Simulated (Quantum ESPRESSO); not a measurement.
Computed results, one entry a study.

## Monolayer T-PbI2, strain +1 %: surface electronic structure

The cell holds 3 atoms: 2 I and 1 Pb. Cell: a = 4.601 Å, b = 4.601 Å, c = 18.698 Å, α = 90.0°, β = 90.0°, γ = 120.0°. It derives from PbI2. How the cell was made: sheets cut from a layered crystal; 1 sheet; biaxial strain (%): 1.; then relaxed. Regions: L1, 1 atom (1 I); L2, 1 atom (1 Pb); L3, 1 atom (1 I). Vacuum lies along c.

- method: DFT, PBEsol, plane waves, ultrasoft GBRV pseudopotentials, scalar-relativistic
- program: Quantum ESPRESSO 7.5
- settings of one run: cutoff 544.2 eV, 6×6×1 k-mesh, fd occupations, smearing width 0.02 eV, gbrv-pbesol-1.5, 23 bands, spectral half width 0.1 eV, supercell matrix ([1, 0, 0], [0, 1, 0], [0, 0, 1]), weights of the smooth orbitals' plane-wave coefficients, renormalised
- notes: Spin–orbit coupling is left out, which matters for the heavy atoms here. The affinity uses the Kohn–Sham gap, which is too small, so the true affinity is lower and the true ionisation potential usually higher.
- ionisation potential: 6.39 eV
- electron affinity (Kohn–Sham): 4.01 eV

The valence top of monolayer T-PbI2, strain +1 % lies 6.39 eV below the vacuum and the lowest empty level 4.01 eV. The gap on the path is indirect, from a point between K and Γ to Γ.

Wall times in the study that this comes from, which may hold more runs than are used here (PbI2, 3 atoms, cutoff 544.2 eV), on shared hosts:

| program | run | level | k-mesh | hardware | wall time |
| --- | --- | --- | --- | --- | --- |
| Quantum ESPRESSO's pw.x | relaxation of atoms | PBEsol+D3(BJ) | 6×6×1 | 8 MPI ranks of Intel Xeon 6975P-C (Granite Rapids) | 48 s |
| Quantum ESPRESSO's pw.x | SCF | PBEsol | 6×6×1 | 4 MPI ranks of Arm Neoverse V1 | 24 s |
| Quantum ESPRESSO's pp.x and average.x | post-processing | PBEsol | 6×6×1 | 1 thread of Arm Neoverse V1 | 2.5 s |
| Quantum ESPRESSO's pw.x | bands at fixed density | PBEsol | – | 4 MPI ranks of Arm Neoverse V1 | 99 s |

Each time is that of one step. Some steps read the files of earlier runs, which need not all be listed here.

[Hosts, paths, dates, database ids (printed as entryN), source tags and the programs' standing remarks are cut or masked in the printed files.]

[Maps of the electrostatic potential energy from the unnamed code leave out the sawtooth potential of an applied field or a dipole correction, so their vacuum need not be flat; work functions include it.]
